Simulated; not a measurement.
# Charge state −3 of V_Sn in SnO2 (P4_2/mnm)

One charge state (−3) of a vacancy in SnO2 (P4_2/mnm), run in a cell of 72 host atoms with 1 Sn taken out.

Main program and level: unnamed code; plane-wave PAW DFT, PBEsol; relaxation and single points of a defect supercell at fixed charge in a uniform background.

**1. The structure**

The cell holds 71 atoms: 23 Sn and 48 O. Its edges and angles: a = 9.537 Å, b = 9.538 Å, c = 9.634 Å, α = 90.0°, β = 90.0°, γ = 90.0°. It derives from SnO2 (space group P4_2/mnm). Nearest the centre at fractional (0.500, 0.500, 0.667): O18 at 2.07 Å, O68 at 2.07 Å, O47 at 2.07 Å, O28 at 2.07 Å, O53 at 2.07 Å, O34 at 2.07 Å, Sn62 at 3.21 Å, Sn56 at 3.21 Å. The cell carries charge −3.

The host's dielectric constants go in as inputs: (4.60, 4.60, 4.91) for the electrons alone, (13.48, 13.48, 10.41) with the ions, from a response run on this crystal (DFPT, PBEsol) at that run's own cell.

The cell's shortest repeat is 9.5 Å.

The run is spin-polarised, with the moment locked to 1 μB.

**2. Relaxing the atoms, PBEsol**

Each atom starts 0.05 Å or so off its site in a random direction: a symmetric start keeps its symmetry, and would miss off-centre moves and Jahn–Teller distortions. Forces are taken at one point at (¼, ¼, ¼). The cell holds 3 electrons more than the neutral one, with a uniform background that keeps it neutral on the whole. The electron count is odd, so at least one spin is unpaired; this run locks the moment at 1 μB.

Input file qm3_M1.relax/input.yaml:

```yaml
crystal:
  lattice:
    - [9.53658641, 0.0, 0.0]
    - [0.0, 9.53787139, 0.0]
    - [0.0, 0.0, 9.63413874]
  atoms:
    - { symbol: Sn, position: [0.25, 0.25, 0.16666667] }
    - { symbol: Sn, position: [0.0, 0.0, 0.0] }
    - { symbol: O, position: [0.1531256, 0.15317046, 0.0] }
    - { symbol: O, position: [0.4031256, 0.09682954, 0.16666667] }
    - { symbol: O, position: [0.0968744, 0.40317046, 0.16666667] }
    - { symbol: O, position: [0.3468744, 0.34682954, 0.0] }
    - { symbol: Sn, position: [0.25, 0.25, 0.5] }
    - { symbol: Sn, position: [0.0, 0.0, 0.33333333] }
    - { symbol: O, position: [0.1531256, 0.15317046, 0.33333333] }
    - { symbol: O, position: [0.4031256, 0.09682954, 0.5] }
    - { symbol: O, position: [0.0968744, 0.40317046, 0.5] }
    - { symbol: O, position: [0.3468744, 0.34682954, 0.33333333] }
    - { symbol: Sn, position: [0.25, 0.25, 0.83333333] }
    - { symbol: Sn, position: [0.0, 0.0, 0.66666667] }
    - { symbol: O, position: [0.1531256, 0.15317046, 0.66666667] }
    - { symbol: O, position: [0.4031256, 0.09682954, 0.83333333] }
    - { symbol: O, position: [0.0968744, 0.40317046, 0.83333333] }
    - { symbol: O, position: [0.3468744, 0.34682954, 0.66666667] }
    - { symbol: Sn, position: [0.25, 0.75, 0.16666667] }
    - { symbol: Sn, position: [0.0, 0.5, 0.0] }
    - { symbol: O, position: [0.1531256, 0.65317046, 0.0] }
    - { symbol: O, position: [0.4031256, 0.59682954, 0.16666667] }
    - { symbol: O, position: [0.0968744, 0.90317046, 0.16666667] }
    - { symbol: O, position: [0.3468744, 0.84682954, 0.0] }
    - { symbol: Sn, position: [0.25, 0.75, 0.5] }
    - { symbol: Sn, position: [0.0, 0.5, 0.33333333] }
    - { symbol: O, position: [0.1531256, 0.65317046, 0.33333333] }
    - { symbol: O, position: [0.4031256, 0.59682954, 0.5] }
    - { symbol: O, position: [0.0968744, 0.90317046, 0.5] }
    - { symbol: O, position: [0.3468744, 0.84682954, 0.33333333] }
    - { symbol: Sn, position: [0.25, 0.75, 0.83333333] }
    - { symbol: Sn, position: [0.0, 0.5, 0.66666667] }
    - { symbol: O, position: [0.1531256, 0.65317046, 0.66666667] }
    - { symbol: O, position: [0.4031256, 0.59682954, 0.83333333] }
    - { symbol: O, position: [0.0968744, 0.90317046, 0.83333333] }
    - { symbol: O, position: [0.3468744, 0.84682954, 0.66666667] }
    - { symbol: Sn, position: [0.75, 0.25, 0.16666667] }
    - { symbol: Sn, position: [0.5, 0.0, 0.0] }
    - { symbol: O, position: [0.6531256, 0.15317046, 0.0] }
    - { symbol: O, position: [0.9031256, 0.09682954, 0.16666667] }
    - { symbol: O, position: [0.5968744, 0.40317046, 0.16666667] }
    - { symbol: O, position: [0.8468744, 0.34682954, 0.0] }
    - { symbol: Sn, position: [0.75, 0.25, 0.5] }
    - { symbol: Sn, position: [0.5, 0.0, 0.33333333] }
    - { symbol: O, position: [0.6531256, 0.15317046, 0.33333333] }
    - { symbol: O, position: [0.9031256, 0.09682954, 0.5] }
    - { symbol: O, position: [0.5968744, 0.40317046, 0.5] }
    - { symbol: O, position: [0.8468744, 0.34682954, 0.33333333] }
    - { symbol: Sn, position: [0.75, 0.25, 0.83333333] }
    - { symbol: Sn, position: [0.5, 0.0, 0.66666667] }
    - { symbol: O, position: [0.6531256, 0.15317046, 0.66666667] }
    - { symbol: O, position: [0.9031256, 0.09682954, 0.83333333] }
    - { symbol: O, position: [0.5968744, 0.40317046, 0.83333333] }
    - { symbol: O, position: [0.8468744, 0.34682954, 0.66666667] }
    - { symbol: Sn, position: [0.75, 0.75, 0.16666667] }
    - { symbol: Sn, position: [0.5, 0.5, 0.0] }
    - { symbol: O, position: [0.6531256, 0.65317046, 0.0] }
    - { symbol: O, position: [0.9031256, 0.59682954, 0.16666667] }
    - { symbol: O, position: [0.5968744, 0.90317046, 0.16666667] }
    - { symbol: O, position: [0.8468744, 0.84682954, 0.0] }
    - { symbol: Sn, position: [0.75, 0.75, 0.5] }
    - { symbol: Sn, position: [0.5, 0.5, 0.33333333] }
    - { symbol: O, position: [0.6531256, 0.65317046, 0.33333333] }
    - { symbol: O, position: [0.9031256, 0.59682954, 0.5] }
    - { symbol: O, position: [0.5968744, 0.90317046, 0.5] }
    - { symbol: O, position: [0.8468744, 0.84682954, 0.33333333] }
    - { symbol: Sn, position: [0.75, 0.75, 0.83333333] }
    - { symbol: O, position: [0.6531256, 0.65317046, 0.66666667] }
    - { symbol: O, position: [0.9031256, 0.59682954, 0.83333333] }
    - { symbol: O, position: [0.5968744, 0.90317046, 0.83333333] }
    - { symbol: O, position: [0.8468744, 0.84682954, 0.66666667] }
  host:
    repeats: [2, 2, 3]
    atoms:
      - { symbol: Sn, position: [0.5, 0.5, 0.5] }
      - { symbol: Sn, position: [0.0, 0.0, 0.0] }
      - { symbol: O, position: [0.3062512, 0.30634092, 0.0] }
      - { symbol: O, position: [0.8062512, 0.19365908, 0.5] }
      - { symbol: O, position: [0.1937488, 0.80634092, 0.5] }
      - { symbol: O, position: [0.6937488, 0.69365908, 0.0] }
total_charge: -3
basis:
  ecutwfc: 420
  xc_grid: 2
hamiltonian:
  xc: pbesol
  pseudopotentials: { kind: paw, paw: { folder: soft_1 }, xc_functional: pbe }
kpoints:
  mp_grid: { grid: [1, 1, 1], shift: [0.25, 0.25, 0.25] }
magnetization:
  spin_polarized: true
  initial_magnetization: 1
  spin_locking: { lock_magnetization: hard }
scf:
  occupations: { method: fixed }
  max_iter: 80
output:
  forces: true
  charged_corrections:
    epsilon: [4.6, 4.6, 4.91]
    static_epsilon: [13.48, 13.48, 10.41]
    defect_position: [0.5, 0.5, 0.666667]
relax:
  f_tol: 0.02
  max_steps: 80
  random_displacement: { amplitude: 0.05, seed: 5450 }
checkpoint:
  write: "../qm3_M1.relax.run"
  compress: false
  write_wavefunctions: true
  write_every: 100000
```

Launch:

```bash
dft run input.yaml --threads 4 --pin off --max-ram 15073MiB --backend cpu --events-out ev --progress --plain --runs-dir out
```

Numbers of over 12 decimals in the logs are rounded to 6 here.

Output:

```text
[... repeated set-up lines and file paths are left out, and long positions are rounded to six places ...]
Engine: dft, aarch64-unknown-linux-gnu
Pseudopotentials: kind: paw
Pseudopotential: Sn, paw, valence charge 14, recommended cutoff 420 eV (normal), soft_1/Sn.paw
Pseudopotential: O, paw, valence charge 6, recommended cutoff 420 eV (normal), soft_1/O.paw
Functional definition: PBEsol
  exchange = pbesol_x
  correlation = pbesol_c
Crystal: 71 atoms, lattice volume = 876.309 Å³
Basis set: ecut = 420 eV, 17113 PW (Γ), exchange–correlation on 128×128×144 points (8 copies of the dense FFT grid, shifted against one another)
Bands: 378, of which v1, the nominal top of the filled ones, is band 307 counted from 1 (306 counted from 0)
Symmetry: 1 space group operations
k-points: 1
Non-local potential: Sn, projectors of the file, l = 0: 2, l = 1: 2, l = 2: 2, l = 3: 1
Non-local potential: O, projectors of the file, l = 0: 2, l = 1: 2, l = 2: 1
PAW form: soft (Blöchl's): semilocal exchange-correlation on the pseudo side does not see the compensation charge
PAW frozen core: Sn, regenerated for the run's functional, and the local potential with it (the file was generated under x = pbe(κ = 0.804, μ = 0.219515), c = pbe(β = 0.066725))
PAW frozen core: O, regenerated for the run's functional, and the local potential with it (the file was generated under x = pbe(κ = 0.804, μ = 0.219515), c = pbe(β = 0.066725))
PAW one-centre angular grid: Sn, 590 points (default); XC on 64 Gauss nodes
PAW one-centre angular grid: O, 110 points (default); XC on 64 Gauss nodes
Initial density: superposition of atomic densities (chi_scale 0.1, normalization cell, long waves kept (reshape's long-wave potential 0.49 eV rms))
Starting moments: Σ|m| = 1 μB on 71 of 71 sites
Initial wavefunctions: pseudopotential atomic-orbital guess
Functional: x = pbesol(κ = 0.804, μ = 0.123457), c = pbesol(β = 0.046)
SCF iter   1: F=—  HF=-163730.668859 eV  |F-HF|=—  |Δ(HF+E_count)|=         —  Δρ=3.25e-2 (↑3.08e-2 ↓3.25e-2)  dr2=2.44e1  dr2_m=2.40e-1  M=1.000 μB ∫|m|=1.066 μB  β_m=0.30  ethr=3.10e-3  ⟨swp⟩=4.0  Hψ=2449  notcnv=0  defer=136
preconditioner: auto → Resta (q_TF=auto, 2.571 Å⁻¹)  ε∞=3.5  [insulator: Δε(μ)=0.226 eV  Ē_g=19.477 eV  n_scr=250 (ndim 8)  ℏωp=31.1 eV  f_vac=0.004  ε∞_Penn≈3.5]
spin=Collinear: Resta preconditioning applied to the charge; magnetization (m = ρ↑ − ρ↓) channel mixes plain (no charge-response kernel on spin).
SCF iter   2: F=—  HF=-163728.099173 eV  |F-HF|=—  |Δ(HF+E_count)|=    2.57e0  Δρ=2.42e-2 (↑2.13e-2 ↓2.42e-2)  dr2=1.15e1  dr2_m=2.98e-1  M=1.000 μB ∫|m|=1.087 μB  β_m=0.50  ethr=3.10e-3  ⟨swp⟩=2.0  Hψ=826  notcnv=0  defer=137
SCF iter   3: F=—  HF=-163728.812919 eV  |F-HF|=—  |Δ(HF+E_count)|=   7.14e-1  Δρ=2.70e-2 (↑1.47e-2 ↓2.70e-2)  dr2=1.61e1  dr2_m=5.17e-1  M=1.000 μB ∫|m|=1.111 μB  β_m=0.44  ethr=1.88e-3  ⟨swp⟩=3.0  Hψ=948  notcnv=0  defer=137
SCF iter   4: F=—  HF=-163727.504075 eV  |F-HF|=—  |Δ(HF+E_count)|=    1.31e0  Δρ=1.76e-2 (↑6.49e-3 ↓1.76e-2)  dr2=5.23e0  dr2_m=4.26e-1  M=1.000 μB ∫|m|=1.147 μB  β_m=0.43  ethr=1.88e-3  ⟨swp⟩=2.0  Hψ=1122  notcnv=0  defer=138
SCF iter   5: F=—  HF=-163727.126753 eV  |F-HF|=—  |Δ(HF+E_count)|=   3.77e-1  Δρ=1.08e-2 (↑4.40e-3 ↓1.08e-2)  dr2=1.65e0  dr2_m=1.80e-1  M=1.000 μB ∫|m|=1.143 μB  β_m=0.44  ethr=8.53e-4  ⟨swp⟩=2.0  Hψ=1014  notcnv=0  defer=139
SCF iter   6: F=—  HF=-163727.077638 eV  |F-HF|=—  |Δ(HF+E_count)|=   4.91e-2  Δρ=5.49e-3 (↑2.81e-3 ↓5.49e-3)  dr2=5.14e-1  dr2_m=3.69e-2  M=1.000 μB ∫|m|=1.161 μB  β_m=0.40  ethr=2.69e-4  ⟨swp⟩=2.5  Hψ=1021  notcnv=0  defer=139
SCF iter   7: F=—  HF=-163727.062108 eV  |F-HF|=—  |Δ(HF+E_count)|=   1.55e-2  Δρ=3.41e-3 (↑1.17e-3 ↓3.41e-3)  dr2=2.11e-1  dr2_m=1.57e-2  M=1.000 μB ∫|m|=1.168 μB  β_m=0.43  ethr=8.39e-5  ⟨swp⟩=2.0  Hψ=1018  notcnv=0  defer=139
SCF iter   8: F=—  HF=-163727.069294 eV  |F-HF|=—  |Δ(HF+E_count)|=   7.19e-3  Δρ=3.36e-3 (↑8.74e-4 ↓3.36e-3)  dr2=1.61e-1  dr2_m=2.29e-2  M=1.000 μB ∫|m|=1.176 μB  β_m=0.36  ethr=3.44e-5  ⟨swp⟩=2.0  Hψ=925  notcnv=0  defer=139
SCF iter   9: F=—  HF=-163727.068619 eV  |F-HF|=—  |Δ(HF+E_count)|=   6.74e-4  Δρ=2.43e-3 (↑5.57e-4 ↓2.43e-3)  dr2=7.89e-2  dr2_m=1.26e-2  M=1.000 μB ∫|m|=1.179 μB  β_m=0.36  ethr=2.62e-5  ⟨swp⟩=2.0  Hψ=660  notcnv=0  defer=139
SCF iter  10: F=—  HF=-163727.067799 eV  |F-HF|=—  |Δ(HF+E_count)|=   8.21e-4  Δρ=1.39e-3 (↑2.83e-4 ↓1.39e-3)  dr2=2.58e-2  dr2_m=4.25e-3  M=1.000 μB ∫|m|=1.185 μB  β_m=0.43  ethr=1.29e-5  ⟨swp⟩=2.0  Hψ=651  notcnv=0  defer=139
SCF iter  11: F=—  HF=-163727.068500 eV  |F-HF|=—  |Δ(HF+E_count)|=   7.02e-4  Δρ=6.59e-4 (↑2.26e-4 ↓6.59e-4)  dr2=7.44e-3  dr2_m=5.92e-4  M=1.000 μB ∫|m|=1.189 μB  β_m=0.35  ethr=4.22e-6  ⟨swp⟩=1.5  Hψ=737  notcnv=0  defer=136
SCF iter  12: F=—  HF=-163727.069620 eV  |F-HF|=—  |Δ(HF+E_count)|=   1.12e-3  Δρ=1.85e-4 (↑1.05e-4 ↓1.85e-4)  dr2=5.44e-4  dr2_m=8.32e-5  M=1.000 μB ∫|m|=1.190 μB  β_m=0.34  ethr=1.21e-6  ⟨swp⟩=2.0  Hψ=847  notcnv=0  defer=134
SCF iter  13: F=—  HF=-163727.069655 eV  |F-HF|=—  |Δ(HF+E_count)|=   3.55e-5  Δρ=8.07e-5 (↑5.55e-5 ↓8.07e-5)  dr2=1.32e-4  dr2_m=1.05e-5  M=1.000 μB ∫|m|=1.191 μB  β_m=0.31  ethr=8.88e-8  ⟨swp⟩=2.0  Hψ=921  notcnv=0  defer=134
SCF iter  14: F=—  HF=-163727.069672 eV  |F-HF|=—  |Δ(HF+E_count)|=   1.69e-5  Δρ=8.31e-5 (↑2.44e-5 ↓8.31e-5)  dr2=9.03e-5  dr2_m=1.38e-5  M=1.000 μB ∫|m|=1.192 μB  β_m=0.28  ethr=2.15e-8  ⟨swp⟩=2.0  Hψ=921  notcnv=0  defer=134
SCF iter  15: F=—  HF=-163727.069676 eV  |F-HF|=—  |Δ(HF+E_count)|=   3.47e-6  Δρ=3.42e-5 (↑2.06e-5 ↓3.42e-5)  dr2=1.41e-5  dr2_m=1.90e-6  M=1.000 μB ∫|m|=1.192 μB  β_m=0.31  ethr=1.47e-8  ⟨swp⟩=2.0  Hψ=917  notcnv=0  defer=134
SCF iter  16: F=—  HF=-163727.069678 eV  |F-HF|=—  |Δ(HF+E_count)|=   2.86e-6  Δρ=3.13e-5 (↑1.54e-5 ↓3.13e-5)  dr2=1.31e-5  dr2_m=1.64e-6  M=1.000 μB ∫|m|=1.193 μB  β_m=0.33  ethr=1.63e-9  ⟨swp⟩=3.0  Hψ=1676  notcnv=0
SCF iter  17: F=—  HF=-163727.069680 eV  |F-HF|=—  |Δ(HF+E_count)|=   1.99e-6  Δρ=1.67e-5 (↑8.96e-6 ↓1.67e-5)  dr2=4.24e-6  dr2_m=4.10e-7  M=1.000 μB ∫|m|=1.193 μB  β_m=0.37  ethr=1.63e-9  ⟨swp⟩=2.0  Hψ=1559  notcnv=0
SCF iter  18: F=—  HF=-163727.069681 eV  |F-HF|=—  |Δ(HF+E_count)|=   4.19e-7  Δρ=1.45e-5 (↑6.41e-6 ↓1.45e-5)  dr2=3.49e-6  dr2_m=2.89e-7  M=1.000 μB ∫|m|=1.193 μB  β_m=0.34  ethr=6.92e-10  ⟨swp⟩=3.0  Hψ=1327  notcnv=0
SCF iter  19: F=-163727.069681 eV  HF=-163727.069681 eV  |F-HF|=1.86e-7  |Δ(HF+E_count)|=   7.91e-8  Δρ=6.07e-6 (↑4.04e-6 ↓6.07e-6)  dr2=5.73e-7  dr2_m=4.32e-8  M=1.000 μB ∫|m|=1.193 μB  ethr=5.70e-10  ⟨swp⟩=3.0  Hψ=1363  notcnv=0
[...]
SCF iter   7: F=—  HF=-163730.227759 eV  |F-HF|=—  |Δ(HF+E_count)|=   1.78e-6  Δρ=5.13e-5 (↑1.23e-5 ↓5.13e-5)  dr2=4.23e-5  dr2_m=4.50e-6  M=1.000 μB ∫|m|=1.119 μB  β_m=0.23  ethr=4.93e-9  ⟨swp⟩=2.0  Hψ=807  notcnv=0  defer=134
SCF iter   8: F=—  HF=-163730.227757 eV  |F-HF|=—  |Δ(HF+E_count)|=   1.21e-6  Δρ=1.14e-5 (↑6.99e-6 ↓1.14e-5)  dr2=2.74e-6  dr2_m=1.67e-7  M=1.000 μB ∫|m|=1.119 μB  β_m=0.26  ethr=4.93e-9  ⟨swp⟩=2.0  Hψ=639  notcnv=0  defer=134
SCF iter   9: F=—  HF=-163730.227757 eV  |F-HF|=—  |Δ(HF+E_count)|=   1.13e-7  Δρ=4.05e-6 (↑3.42e-6 ↓4.05e-6)  dr2=2.85e-7  dr2_m=1.90e-8  M=1.000 μB ∫|m|=1.119 μB  β_m=0.50  ethr=4.46e-10  ⟨swp⟩=2.5  Hψ=1072  notcnv=0  defer=134
iter 10 did not close the SCF: its close was put off for a magnetic moment that had not settled (scf_convergence_deferred on its scf_iter line)
SCF iter  10: F=-163730.227757 eV  HF=-163730.227757 eV  |F-HF|=2.10e-8  |Δ(HF+E_count)|=   1.20e-7  Δρ=2.24e-6 (↑1.66e-6 ↓2.24e-6)  dr2=8.69e-8  dr2_m=6.40e-9  M=1.000 μB ∫|m|=1.119 μB  β_m=0.63  ethr=1.63e-11  ⟨swp⟩=3.0  Hψ=1990  notcnv=0
SCF iter  11: F=—  HF=-163730.227757 eV  |F-HF|=—  |Δ(HF+E_count)|=   7.58e-8  Δρ=5.00e-6 (↑1.15e-6 ↓5.00e-6)  dr2=3.78e-7  dr2_m=3.50e-8  M=1.000 μB ∫|m|=1.119 μB  β_m=0.43  ethr=1.42e-11  ⟨swp⟩=2.0  Hψ=1161  notcnv=0  defer=134  recentre
iter 12 did not close the SCF: its close was put off for a magnetic moment that had not settled (scf_convergence_deferred on its scf_iter line)
SCF iter  12: F=-163730.227757 eV  HF=-163730.227757 eV  |F-HF|=6.52e-9  |Δ(HF+E_count)|=   2.46e-8  Δρ=8.92e-7 (↑3.37e-7 ↓8.92e-7)  dr2=1.34e-8  dr2_m=1.10e-9  M=1.000 μB ∫|m|=1.119 μB  β_m=0.43  ethr=1.42e-11  ⟨swp⟩=2.0  Hψ=1881  notcnv=0
iter 13 did not close the SCF: its close was put off for a magnetic moment that had not settled (scf_convergence_deferred on its scf_iter line)
SCF iter  13: F=-163730.227757 eV  HF=-163730.227757 eV  |F-HF|=7.86e-9  |Δ(HF+E_count)|=   1.75e-9  Δρ=8.81e-7 (↑2.52e-7 ↓8.81e-7)  dr2=1.13e-8  dr2_m=1.15e-9  M=1.000 μB ∫|m|=1.119 μB  β_m=0.37  ethr=2.18e-12  ⟨swp⟩=1.0  Hψ=1683  notcnv=0
SCF iter  14: F=-163730.227757 eV  HF=-163730.227757 eV  |F-HF|=2.04e-10  |Δ(HF+E_count)|=  1.46e-10  Δρ=2.37e-7 (↑1.26e-7 ↓2.37e-7)  dr2=8.88e-10  dr2_m=8.06e-11  M=1.000 μB ∫|m|=1.119 μB  ethr=1.84e-12  ⟨swp⟩=1.0  Hψ=1425  notcnv=0
SCF 7 converged in 14 iterations: F = -163730.227757 eV  dr2 = 8.88e-10
relax step   7: F+E_penalty+E_count = -163730.22775739 eV  Δ(F+E_penalty+E_count) = -9.703e-4 eV  max|allowed force component| = 1.026e-2 eV/Å  Δτ_max = 0.0083 Å  (14 SCF iters, accepted)
NSCF: frozen V_eff on 1 k-points
the band table was solved once a step of the walk had ended and its energy, with any forces and stress, was formed, with the checks that follow a solve (3329 applications of the Hamiltonian). They found nothing against the state; [...]
SCF converged after 14 iterations
Stability checked in part: among states of this total moment the steps that led to this state did not find it unstable. No probe was made; neither looks for a lower state of another moment (fixed_total_moment; see scf.lower_state_search)
Magnetization: 1.0000 μB (307.0000 up, 306.0000 down)
Absolute magnetization: 1.1215 μB (∫|ρ↑−ρ↓|, with the PAW one-centre terms)
Spin contamination: 0.0023 ħ² per cell (⟨S²⟩ above its minimum at these occupations)
Per-site moments (μB) at R_I (Å): [(-0.000345374, 0.846149), (-9.0291229557715e-5, 0.851826), (0.000738676, 0.854105), [... 68 left out ...]
Free energy (F): -163730.227757 eV
Harris-Foulkes:  -163730.227757 eV  (|F-HF|=2.04e-10)
Internal energy: -163730.227757 eV  (E = F + TS)
E sigma→0 (E₀):  -163730.227757 eV
Fermi energy:    8.867927 (↑ 8.727468, ↓ 8.867927) eV
--- Per-component energies (eV) ---
  E_band       = -1786.584368
  E_kinetic    = 12047.377752
  E_local      = -39176.860979  (includes V_loc(G=0)·N_el)
  E_nonlocal   = 5934.897247
  E_hartree    = 17644.537047
  E_xc         = -6264.325426
  E_vxc        = -6216.801783  (∫ρ·V_xc dr)
  E_paw        = -106451.389606  (= ΣΔE_a)
  E_vpaw       = -9664.316814  (= ΣTr[D̂ρ^β])
  E_aug_tail   = 0.045852  (compensation charges beyond the density's cutoff)
  E_ewald      = -47472.754774
  E_core_change = 8.245129  (= ΣΔE_core)
  E_smearing   = -0.000000  (= −TS)
  E_closure    = -0.000000  (closes the sum)
  E_deformation_potential = -51.044036  (in the stress; not in F)
  Σ components = -163730.227757   (vs F -163730.227757, Δ=0.00e0)
--- Forces (eV/Å), atoms counted from 1 ---
  atom   1  Sn     0.00285305    -0.00467544     0.00249116
  atom   2  Sn    -0.00014949    -0.00514985    -0.00613607
  [... 15 atoms left out ...]
  atom  18  O      0.00392092     0.00628612     0.00581306
  [... 9 atoms left out ...]
  atom  28  O      0.00107602     0.00150423     0.00450815
  [... 5 atoms left out ...]
  atom  34  O     -0.00246670     0.00526591    -0.00483873
  [... 1 atom left out ...]
  atom  36  O      0.00656731    -0.00074896     0.00044273
  [... 10 atoms left out ...]
  atom  47  O      0.00334694    -0.00216199     0.00285417
  [... 3 atoms left out ...]
  atom  51  O     -0.00355628     0.00076818     0.00031442
  [... 1 atom left out ...]
  atom  53  O      0.00386747    -0.00392733    -0.00207271
  [... 2 atoms left out ...]
  atom  56  Sn    -0.00419160     0.00299841     0.00165143
  [... 5 atoms left out ...]
  atom  62  Sn    -0.00464912     0.00410664    -0.00296840
  [... 5 atoms left out ...]
  atom  68  O     -0.00803119    -0.00378432     0.00579180
  [... 3 atoms left out ...]
  max |Σ_I F_I| component: 1.20e-5 eV/Å
--- Charged-cell corrections in eV (Makov–Payne, q = -3.000 e, ε = [13.480, 13.480, 10.410]) ---
  F (periodic)     = -163730.227757  (uncorrected; the corrections below are reported, never added to it)
  E_corr1          = +1.543112  (monopole, q²α_M/2ε̄L, of the cell on which ε is isotropic)
  F Makov-Payne    = -163728.684646  (F + E_corr1; no measured alignment; for a localised charge, not one spread in a band: unchecked)
  no potential alignment in this run, which stands beside a crystal: run the host's input off dft write-host-input, and read the two finished runs by dft place-levels (neither reads a slab, a wire or a sheet, whose cell leaves a vacuum)
--- Band table (eV) ---
  k-point 0 ↑: bands = ["-12.5056", "-12.4529", "-12.3557", "-12.3525", [... 370 left out ...] "19.4206", "19.4877", "19.5529", "19.6009"]
  k-point 0 ↓: bands = ["-12.5048", "-12.4517", "-12.3549", "-12.3515", [... 370 left out ...] "19.4264", "19.4989", "19.5594", "19.6085"]
--- Relaxed structure (7 steps of the walk, 6 accepted, 0 SCFs on fresh bases) ---
  F+E_penalty+E_count = -163730.22775739 eV   max|allowed force component| = 1.026e-2 eV/Å
  atoms:
    - { symbol: Sn, position: [0.249055, 0.249619, 0.166978] }
    - { symbol: Sn, position: [-9.448683695550977e-5, 0.000542, -0.000277] }
    [... 15 atoms left out ...]
    - { symbol: O, position: [0.344589, 0.345104, 0.666131] }
    [... 9 atoms left out ...]
    - { symbol: O, position: [0.399213, 0.603995, 0.489419] }
    [... 5 atoms left out ...]
    - { symbol: O, position: [0.395887, 0.600604, 0.844559] }
    [... 1 atom left out ...]
    - { symbol: O, position: [0.342213, 0.852736, 0.666984] }
    [... 10 atoms left out ...]
    - { symbol: O, position: [0.603352, 0.399945, 0.489585] }
    [... 3 atoms left out ...]
    - { symbol: O, position: [0.657134, 0.147851, 0.666987] }
    [... 1 atom left out ...]
    - { symbol: O, position: [0.600003, 0.396635, 0.844390] }
    [... 2 atoms left out ...]
    - { symbol: Sn, position: [0.499907, 0.500449, -0.006781] }
    [... 5 atoms left out ...]
    - { symbol: Sn, position: [0.499514, 0.500061, 0.340801] }
    [... 5 atoms left out ...]
    - { symbol: O, position: [0.654892, 0.655397, 0.667731] }
    [... 3 atoms left out ...]
```

Elapsed: 6 min, on 4 threads of Arm Neoverse V2, shared host; peak memory 3.6 GiB.

(Part 1 of 2 ends here.)

[Logs are printed without paths, hosts, clocks, repeated set-up lines and the standing remarks that a program may print on its own settings, such as how far it seeks lower states.]

[Hosts, paths, dates, database ids (printed as entryN), source tags and the programs' standing remarks are cut or masked in the printed files.]

[A defect's name tells the site on which it was built; relaxed atoms can leave that site.]

[For some hosts the program warned that the k-mesh of the response run may be too coarse for force constants and the static dielectric constant; such warnings are not shown here.]
